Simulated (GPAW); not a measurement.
# Bands by layer and vacuum level of bilayer T-CdCl2, part 2 of 4

Aim: the bands that angle-resolved photoemission would see on bilayer T-CdCl2, and the vacuum level. Spin–orbit coupling is left out of the bands unless a step names it.

GPAW 26.7.0; DFT, PBEsol, PAW datasets of GPAW, plane waves, scalar-relativistic.

So far, gap on the k-mesh (eV): step 2 (the crystal that the slab is cut from) 3.26.

**3. Relaxation**

System of this step: CdCl2. The cell holds 6 atoms: 4 Cl and 2 Cd. Its edges and angles: a = 3.850 Å, b = 3.850 Å, c = 23.730 Å, α = 90.0°, β = 90.0°, γ = 120.0°. It derives from CdCl2. How the cell was made: sheets cut from a layered crystal; 2 sheets. Regions: L1, 1 atom (1 Cl); L2, 1 atom (1 Cd); L3, 1 atom (1 Cl); rest, 3 atoms (2 Cl and 1 Cd). Vacuum lies along c.

The cut or typed positions aren't at rest, and spectra shift with geometry, so the relaxation comes first.

Input file run.py:

```python
import json
import numpy as np
from ase import Atoms
from ase.parallel import paropen
from gpaw import GPAW, PW, FermiDirac, Mixer, MixerDif, setup_paths
from ase.constraints import FixAtoms
from ase.optimize import BFGS

setup_paths.insert(0, '.')
atoms = Atoms(['Cl', 'Cd', 'Cl', 'Cl', 'Cd', 'Cl'],
              cell=[[3.85, 0.0, 0.0], [-1.925, 3.334198, 0.0], [0.0, 0.0, 23.73]],
              scaled_positions=[[0.0, 0.0, 0.683944], [0.333333, 0.666667, 0.62263], [0.666667, 0.333333, 0.561315], [0.333333, 0.666667, 0.438685], [0.666667, 0.333333, 0.37737], [0.0, 0.0, 0.316056]],
              pbc=(True, True, True))
params = dict(mode=PW(420),
              xc='PBEsol',
              kpts={'size': (6, 6, 1), 'gamma': True},
              occupations=FermiDirac(0.02),
              nbands=-8,
              maxiter=200,
              txt='gs.txt',
              mixer=Mixer(0.05, 8, 80))
atoms.calc = calc = GPAW(**params)
opt = BFGS(atoms, trajectory='relax.traj', logfile='relax.log')
done = opt.run(fmax=0.03, steps=45)
atoms.get_potential_energy()
ef = calc.get_fermi_level()
nk, ns = len(calc.get_ibz_k_points()), calc.get_number_of_spins()
out = dict(free=atoms.get_potential_energy(force_consistent=True), ef=ef, nel=calc.get_number_of_electrons(), cell=atoms.cell[:], frac=atoms.get_scaled_positions(wrap=False),
           eig=[[calc.get_eigenvalues(k, s) for k in range(nk)] for s in range(ns)], forces=atoms.get_forces(apply_constraint=False), done=bool(done))
out['v'] = calc.get_electrostatic_potential().mean(axis=(0, 1))
with paropen('out.json', 'w') as f:
    json.dump(out, f, default=lambda a: a.tolist())
```

Command:

```bash
> gpaw-setup -f PBEsol Cl > setup.log
> gpaw-setup -f PBEsol Cd > setup.log
> OMP_NUM_THREADS=1 mpirun -n 4 gpaw python run.py > run.log
```

Numbers of over 12 decimals in the logs are rounded to 6 here.

Log:

```text
__  _  _
 | _ |_)|_||  |
 |__||  | ||/\| - 26.7.0

units:  Angstrom and eV
cores:  4
OpenMP: True

Versions:

Paths:

Git-hashes:

OMP_NUM_THREADS: 1

Environment variables:
  GPAW_CPUPY:          False
  GPAW_DEBUG:          False
  GPAW_MPI_BACKEND:    cgpaw
  GPAW_MPI_OPTIONS:    None
  GPAW_NO_C_EXTENSION: False
  GPAW_NO_GPU_MPI:     False
  GPAW_TRACE:          False
  GPAW_USE_GPUS:       False

Input parameters:
  mode=PW(ecut=420.0),
  kpts=MonkhorstPack(size=(6, 6, 1), gamma=True),
  maxiter=200,
  mixer=Pulay(name='pulay', nmaxold=8, beta=0.05, weight=80, sigma=0.015, g_ss=None),
  nbands=-8,
  occupations=Occupations(name='fermi-dirac', width=0.02, fixmagmom=False),
  xc=XC(name='PBEsol')

Diagonalizing LCAO Hamiltonian
Converting LCAO to pw mode

       Cl
         Cd

             Cl

         Cl

             Cd

       Cl

Atoms  # Å, Bohr magnetons
|   | symbol |         x |        y |         z |    initial magnetic moments |
|---|--------|-----------|----------|-----------|-----------------------------|
| 0 |     Cl |  0.000000 | 0.000000 | 16.229991 | ( 0.0000,  0.0000,  0.0000) |
| 1 |     Cd | -0.000002 | 2.222800 | 14.775010 | ( 0.0000,  0.0000,  0.0000) |
| 2 |     Cl |  1.925002 | 1.111398 | 13.320005 | ( 0.0000,  0.0000,  0.0000) |
| 3 |     Cl | -0.000002 | 2.222800 | 10.409995 | ( 0.0000,  0.0000,  0.0000) |
| 4 |     Cd |  1.925002 | 1.111398 |  8.954990 | ( 0.0000,  0.0000,  0.0000) |
| 5 |     Cl |  0.000000 | 0.000000 |  7.500009 | ( 0.0000,  0.0000,  0.0000) |

Unit cell  # Å
| periodic |         x |        y |         z |   lengths |     angles |
|----------|-----------|----------|-----------|-----------|------------|
|      yes |  3.850000 | 0.000000 |  0.000000 |  3.850000 |  90.000000 |
|      yes | -1.925000 | 3.334198 |  0.000000 |  3.850000 |  90.000000 |
|      yes |  0.000000 | 0.000000 | 23.730000 | 23.730000 | 119.999999 |

Number of symmetries: 2
Symmetry operations  # r_c * U_cc + t_c -> r_c
|   | kind |            matrix            |
|---|------|------------------------------|
| 0 |  E   |  1, 0, 0,  0, 1, 0,  0, 0, 1 |
| 1 |  i   | -1, 0, 0,  0,-1, 0,  0, 0,-1 |

BZ-sampling:
  Number of BZ points: 36
  Number of IBZ points: 20

  Monkhorst-Pack size: [6, 6, 1]
  Monkhorst-Pack shift: [0.083333, 0.083333, 0.0]

K-points  # in reciprocal-cell coordinates
|     |                                coordinates |     weight |
|-----|--------------------------------------------|------------|
|   0 | (  0.00000000,   0.00000000,   0.00000000) | 0.02777778 |
|   1 | (  0.00000000,   0.16666667,   0.00000000) | 0.05555556 |
|   2 | (  0.00000000,   0.33333333,   0.00000000) | 0.05555556 |
|   3 | (  0.00000000,   0.50000000,   0.00000000) | 0.02777778 |
|   4 | (  0.16666667,  -0.33333333,   0.00000000) | 0.05555556 |
|   5 | (  0.16666667,  -0.16666667,   0.00000000) | 0.05555556 |
|   6 | (  0.16666667,   0.00000000,   0.00000000) | 0.05555556 |
|   7 | (  0.16666667,   0.16666667,   0.00000000) | 0.05555556 |
|   8 | (  0.16666667,   0.33333333,   0.00000000) | 0.05555556 |
|   9 | (  0.16666667,   0.50000000,   0.00000000) | 0.05555556 |
| ... |                                            |            |
|  19 | (  0.50000000,   0.50000000,   0.00000000) | 0.02777778 |

Plane wave coefficients: 6003
Cutoff: 420.0 eV

Spin-components: 1 (collinear spins)
Bands:           34
Projectors:      32
Spin-degeneracy: 2
Datatype:        complex128

  Storage: CPU
  Wave functions: 64_964_480 bytes (16_241_120 per core)
  Projectors: 49_678_720 bytes (12_419_680 per core)

Parallelization:
  kpt:    4
  domain: 1
  band:   1

Density:
  Valence electrons: 52.0
  Components: 1
  Grid points: [ 20  20 120]
  Charge: 0.0  # |e|

Potential:
  Grid points: [ 20  20 120]

species:
  Cl:
    name:    Chlorine
    Z:       17.0
    valence: 7
    core:    10
    charge:  0.0  # [|e|]
    compensation charges:
      type: gauss
      rc: 0.25  # [Å]
      lmax: 2
    cutoffs:
      filter: 1.40  # [Å]
      core: 1.49  # [Å]
    projectors
    | kind |    occ | energy [eV] | rcut [Å] |
    |------|--------|-------------|----------|
    |   3s |  2.000 |     -20.615 |    0.794 |
    |   3p |  5.000 |      -8.561 |    0.794 |
    |    s |        |       6.597 |    0.794 |
    |    p |        |      18.651 |    0.794 |
    |    d |        |       0.000 |    0.794 |

    Using partial waves for Cl as LCAO basis

  Cd:
    name:    Cadmium
    Z:       48.0
    valence: 12
    core:    36
    charge:  0.0  # [|e|]
    compensation charges:
      type: gauss
      rc: 0.38  # [Å]
      lmax: 2
    cutoffs:
      filter: 2.12  # [Å]
      core: 2.62  # [Å]
    projectors
    | kind |    occ | energy [eV] | rcut [Å] |
    |------|--------|-------------|----------|
    |   5s |  2.000 |      -5.696 |    1.191 |
    |   5p |  0.000 |      -1.145 |    1.228 |
    |   4d | 10.000 |     -11.735 |    1.164 |
    |    s |        |      21.516 |    1.191 |
    |    p |        |      26.066 |    1.228 |
    |    d |        |      15.476 |    1.164 |

    Using partial waves for Cd as LCAO basis

Reference energy: -354349.037457  # eV

eigensolver:
  PPCG
  Converge bands: occupied
  niter=2

density mixing:
  Pulay-Mixer
  Linear mixing parameters: 0.05
  Old densities: 8
  Fourier metric: weight=80, sigma=0.015

occupation numbers:
  Fermi-Dirac:
    width: 0.0200  # eV

poisson solver:
  ecut: 3360.0  # eV

xc functional:
  name: PBEsol with 2 nearest neighbor stencil

Initialization done in: 3.366 s

convergence criteria:
- Maximum [total energy] change in last 3 cyles: 0.0005 eV / valence electron
- Maximum integral of absolute [dens]ity change: 0.0001 electrons / valence electron
- Maximum integral of absolute [eigenst]ate change: 4e-08 eV^2 / valence electron
maximum number of iterations: 200

SCF iterations
|iter     |     time |      energy | eigst |  dens |
|---------|----------|-------------|-------|-------|
|iter:   1|       0s |  -18.063548 | -0.64 |       |
|iter:   2|       1s |  -17.814633 | -1.86 | -1.21 |
|iter:   3|       2s |  -17.005935 | -1.44 | -1.26 |
|iter:   4|       3s |  -16.981582 | -1.77 | -1.53 |
|iter:   5|       4s |  -16.903618 | -2.21 | -1.61 |
|iter:   6|       5s |  -16.915364 | -3.31 | -2.13 |
|iter:   7|       6s |  -16.895324c| -2.61 | -1.99 |
|iter:   8|       7s |  -16.895623c| -3.87 | -2.75 |
|iter:   9|       8s |  -16.895256c| -5.14 | -2.75 |
|iter:  10|       9s |  -16.894891c| -5.70 | -2.85 |
|iter:  11|      10s |  -16.894760c| -5.77 | -3.04 |
|iter:  12|      11s |  -16.894731c| -5.76 | -3.45 |
[...]
|----------|----------|----------|
| -0.00000 |  0.00000 | -0.25750 |  # Cl   0
|  0.00000 | -0.00000 |  0.00117 |  # Cd   1
| -0.00001 |  0.00000 |  0.30341 |  # Cl   2
|  0.00001 | -0.00000 | -0.30341 |  # Cl   3
| -0.00000 |  0.00000 | -0.00117 |  # Cd   4
|  0.00000 | -0.00000 |  0.25750 |  # Cl   5

Force computation time: 0.136  # s

       ClCd

             Cl

         Cl

             Cd

       Cl

Atoms  # Å, Bohr magnetons
|   | symbol |         x |         y |         z |    initial magnetic moments |
|---|--------|-----------|-----------|-----------|-----------------------------|
| 0 |     Cl | -0.000001 |  0.000000 | 16.134936 | ( 0.0000,  0.0000,  0.0000) |
| 1 |     Cd | -0.000002 |  2.222800 | 14.775419 | ( 0.0000,  0.0000,  0.0000) |
| 2 |     Cl |  1.925000 |  1.111400 | 13.432599 | ( 0.0000,  0.0000,  0.0000) |
| 3 |     Cl |  0.000000 |  2.222798 | 10.297401 | ( 0.0000,  0.0000,  0.0000) |
| 4 |     Cd |  1.925002 |  1.111398 |  8.954581 | ( 0.0000,  0.0000,  0.0000) |
| 5 |     Cl |  0.000001 | -0.000000 |  7.595064 | ( 0.0000,  0.0000,  0.0000) |

Unit cell  # Å
| periodic |         x |        y |         z |   lengths |     angles |
|----------|-----------|----------|-----------|-----------|------------|
|      yes |  3.850000 | 0.000000 |  0.000000 |  3.850000 |  90.000000 |
|      yes | -1.925000 | 3.334198 |  0.000000 |  3.850000 |  90.000000 |
|      yes |  0.000000 | 0.000000 | 23.730000 | 23.730000 | 119.999999 |

Initialization done in: 0.289 s

convergence criteria:
- Maximum [total energy] change in last 3 cyles: 0.0005 eV / valence electron
- Maximum integral of absolute [dens]ity change: 0.0001 electrons / valence electron
- Maximum integral of absolute [eigenst]ate change: 4e-08 eV^2 / valence electron
maximum number of iterations: 200

SCF iterations
|iter     |     time |      energy | eigst |  dens |
|---------|----------|-------------|-------|-------|
|iter:   1|      24s |  -17.486659 | -1.22 |       |
|iter:   2|      25s |  -17.324289 | -2.84 | -1.74 |
|iter:   3|      26s |  -16.975144 | -1.57 | -1.82 |
|iter:   4|      27s |  -16.960168 | -3.14 | -2.20 |
|iter:   5|      28s |  -16.897895 | -2.71 | -2.30 |
|iter:   6|      29s |  -16.896073 | -4.30 | -2.39 |
|iter:   7|      30s |  -16.887909c| -3.19 | -2.44 |
|iter:   8|      31s |  -16.887807c| -4.99 | -2.77 |
|iter:   9|      32s |  -16.887059c| -4.69 | -2.81 |
|iter:  10|      33s |  -16.886946c| -5.20 | -3.14 |
|iter:  11|      34s |  -16.886902c| -5.66 | -3.35 |
|iter:  12|      35s |  -16.886895c| -5.77 | -3.73 |
|iter:  13|      36s |  -16.886896c| -6.82 | -4.07c|
|iter:  14|      37s |  -16.886893c| -6.73 | -4.09c|
|iter:  15|      38s |  -16.886893c| -7.42c| -4.50c|

Converged in 15 steps
SCF loop duration: 14.168 s (0.945 s/step)
Energy contributions relative to reference atoms: (reference = -354349.037457)

Energy contributions:
  Kinetic:          50.373418
  Coulomb:         -45.121491
  Zero:              0.171787
  External:          0.000000
  Xc:              -22.310607
  Entropy:          -0.000000
  Spinorbit:         0.000000
  ----------------------------
  Free energy:     -16.886893
  Extrapolated:    -16.886893

dipole moment: (-0.000024, -0.000041, -0.000295)  # |e|*Ang

Fermi level: -0.477
Eigenvalues  # (at kpt = [0.000, 0.000, 0.000])
| band index |      eig [eV] | occ [0-2] |
|------------|---------------|-----------|
[...]
|        ... |               |           |
[...]
Gap: 3.853 eV
Transition (v -> c):
  (s=0, k=16, n=25, [0.50, 0.00, 0.00]) -> (s=0, k=0, n=26, [0.00, 0.00, 0.00])
Direct/indirect transitions are different
Direct gap: 3.876 eV
Transition at: (s=0, k=0, n=25, [0.00, 0.00, 0.00])

Forces  # eV/Ang
|        x |        y |        z |
|----------|----------|----------|
| -0.00000 |  0.00000 |  0.33136 |  # Cl   0
| -0.00000 |  0.00000 |  0.06537 |  # Cd   1
| -0.00000 |  0.00000 | -0.36873 |  # Cl   2
|  0.00000 | -0.00000 |  0.36873 |  # Cl   3
|  0.00000 | -0.00000 | -0.06537 |  # Cd   4
|  0.00000 | -0.00000 | -0.33136 |  # Cl   5

Force computation time: 0.135  # s

       Cl
         Cd

             Cl

         Cl

             Cd

       Cl

Atoms  # Å, Bohr magnetons
|   | symbol |         x |         y |         z |    initial magnetic moments |
|---|--------|-----------|-----------|-----------|-----------------------------|
| 0 |     Cl | -0.000000 |  0.000000 | 16.185659 | ( 0.0000,  0.0000,  0.0000) |
| 1 |     Cd | -0.000002 |  2.222800 | 14.775619 | ( 0.0000,  0.0000,  0.0000) |
| 2 |     Cl |  1.925001 |  1.111399 | 13.372828 | ( 0.0000,  0.0000,  0.0000) |
| 3 |     Cl | -0.000001 |  2.222799 | 10.357172 | ( 0.0000,  0.0000,  0.0000) |
| 4 |     Cd |  1.925002 |  1.111398 |  8.954381 | ( 0.0000,  0.0000,  0.0000) |
| 5 |     Cl |  0.000000 | -0.000000 |  7.544341 | ( 0.0000,  0.0000,  0.0000) |

Unit cell  # Å
| periodic |         x |        y |         z |   lengths |     angles |
|----------|-----------|----------|-----------|-----------|------------|
|      yes |  3.850000 | 0.000000 |  0.000000 |  3.850000 |  90.000000 |
|      yes | -1.925000 | 3.334198 |  0.000000 |  3.850000 |  90.000000 |
|      yes |  0.000000 | 0.000000 | 23.730000 | 23.730000 | 119.999999 |

Initialization done in: 0.287 s

convergence criteria:
- Maximum [total energy] change in last 3 cyles: 0.0005 eV / valence electron
- Maximum integral of absolute [dens]ity change: 0.0001 electrons / valence electron
- Maximum integral of absolute [eigenst]ate change: 4e-08 eV^2 / valence electron
maximum number of iterations: 200

SCF iterations
|iter     |     time |      energy | eigst |  dens |
|---------|----------|-------------|-------|-------|
|iter:   1|      39s |  -17.094137 | -1.72 |       |
|iter:   2|      40s |  -17.048218 | -3.46 | -2.01 |
|iter:   3|      41s |  -16.951773 | -2.28 | -2.09 |
|iter:   4|      42s |  -16.945743 | -3.77 | -2.46 |
|iter:   5|      43s |  -16.927847c| -3.10 | -2.59 |
|iter:   6|      44s |  -16.926190c| -4.30 | -2.62 |
|iter:   7|      45s |  -16.924669c| -4.32 | -2.91 |
|iter:   8|      46s |  -16.924522c| -5.32 | -3.06 |
|iter:   9|      46s |  -16.924470c| -5.28 | -3.32 |
|iter:  10|      47s |  -16.924446c| -5.79 | -3.55 |
|iter:  11|      48s |  -16.924444c| -6.67 | -4.01c|
|iter:  12|      49s |  -16.924444c| -7.82c| -4.30c|

Converged in 12 steps
SCF loop duration: 11.298 s (0.941 s/step)
Energy contributions relative to reference atoms: (reference = -354349.037457)

Energy contributions:
  Kinetic:          44.500644
  Coulomb:         -40.449496
  Zero:              0.177364
  External:          0.000000
  Xc:              -21.152955
  Entropy:          -0.000000
  Spinorbit:         0.000000
  ----------------------------
  Free energy:     -16.924444
  Extrapolated:    -16.924444

dipole moment: (0.000064, 0.000111, 0.000790)  # |e|*Ang

Fermi level: -1.429
Eigenvalues  # (at kpt = [0.000, 0.000, 0.000])
| band index |      eig [eV] | occ [0-2] |
|------------|---------------|-----------|
[...]
|        ... |               |           |
[...]
|         26 |         0.294 |     0.000 |
|         27 |         0.828 |     0.000 |
|         28 |         2.612 |     0.000 |
|         29 |         2.639 |     0.000 |
|         30 |         4.125 |     0.000 |
|         31 |         4.358 |     0.000 |
|         32 |         5.698 |     0.000 |
|         33 |         5.698 |     0.000 |

Gap: 3.741 eV
Transition (v -> c):
  (s=0, k=0, n=25, [0.00, 0.00, 0.00]) -> (s=0, k=0, n=26, [0.00, 0.00, 0.00])
No difference between direct/indirect transitions

Forces  # eV/Ang
|        x |        y |        z |
|----------|----------|----------|
| -0.00000 |  0.00000 | -0.01020 |  # Cl   0
| -0.00000 |  0.00000 |  0.02757 |  # Cd   1
| -0.00000 |  0.00000 |  0.00678 |  # Cl   2
|  0.00000 | -0.00000 | -0.00678 |  # Cl   3
|  0.00000 | -0.00000 | -0.02757 |  # Cd   4
|  0.00000 | -0.00000 |  0.01020 |  # Cl   5

Force computation time: 0.140  # s
```

It took 55 s on 4 MPI ranks of AMD EPYC 7R13 (Zen 3), shared host.

Step by step:

| step | energy less that of the first step (eV) | largest force (eV/Å) |
| --- | --- | --- |
| 1 | 0.0000 | 0.3261 |
| 2 | -0.0048 | 0.3034 |
| 3 | 0.0078 | 0.3687 |
| 4 | -0.0297 | 0.0276 |

The atoms that moved most (Å):

| atom | dx | dy | dz | length |
| --- | --- | --- | --- | --- |
| Cl4 | 0.000 | 0.000 | -0.053 | 0.053 |
| Cl3 | 0.000 | 0.000 | 0.053 | 0.053 |
| Cl1 | 0.000 | 0.000 | -0.044 | 0.044 |
| Cl6 | 0.000 | 0.000 | 0.044 | 0.044 |

Final coordinates:

```xyz
6
Lattice="3.8500 0.0000 0.0000 -1.9250 3.3342 0.0000 0.0000 0.0000 23.7300" Properties=species:S:1:pos:R:3
Cl    0.0000    0.0000   16.1857
Cd    0.0000    2.2228   14.7756
Cl    1.9250    1.1114   13.3728
Cl    0.0000    2.2228   10.3572
Cd    1.9250    1.1114    8.9544
Cl    0.0000    0.0000    7.5443
```

Numbers from this step:

| Item | Value |
| --- | --- |
| free energy | -16.92 eV |
| Fermi energy | -1.429 eV |
| gap on the k-mesh | 3.741 eV |
| ionisation potential, upper face | 7.933 eV |
| upper vacuum level less the lowest empty level (Kohn–Sham affinity) | 4.192 eV |
| ionisation potential, lower face | 7.933 eV |

The relaxation ends 5.0 meV an atom lower, with a reported largest force of 0.028 eV/Å.

(Part 2 of 4 ends here.)

[Logs are printed without paths, hosts, clocks, repeated set-up lines and the standing remarks that a program may print on its own settings, such as how far it seeks lower states.]

[Hosts, paths, dates, database ids (printed as entryN), source tags and the programs' standing remarks are cut or masked in the printed files.]

[Maps of the electrostatic potential energy from the unnamed code leave out the sawtooth potential of an applied field or a dipole correction, so their vacuum need not be flat; work functions include it.]
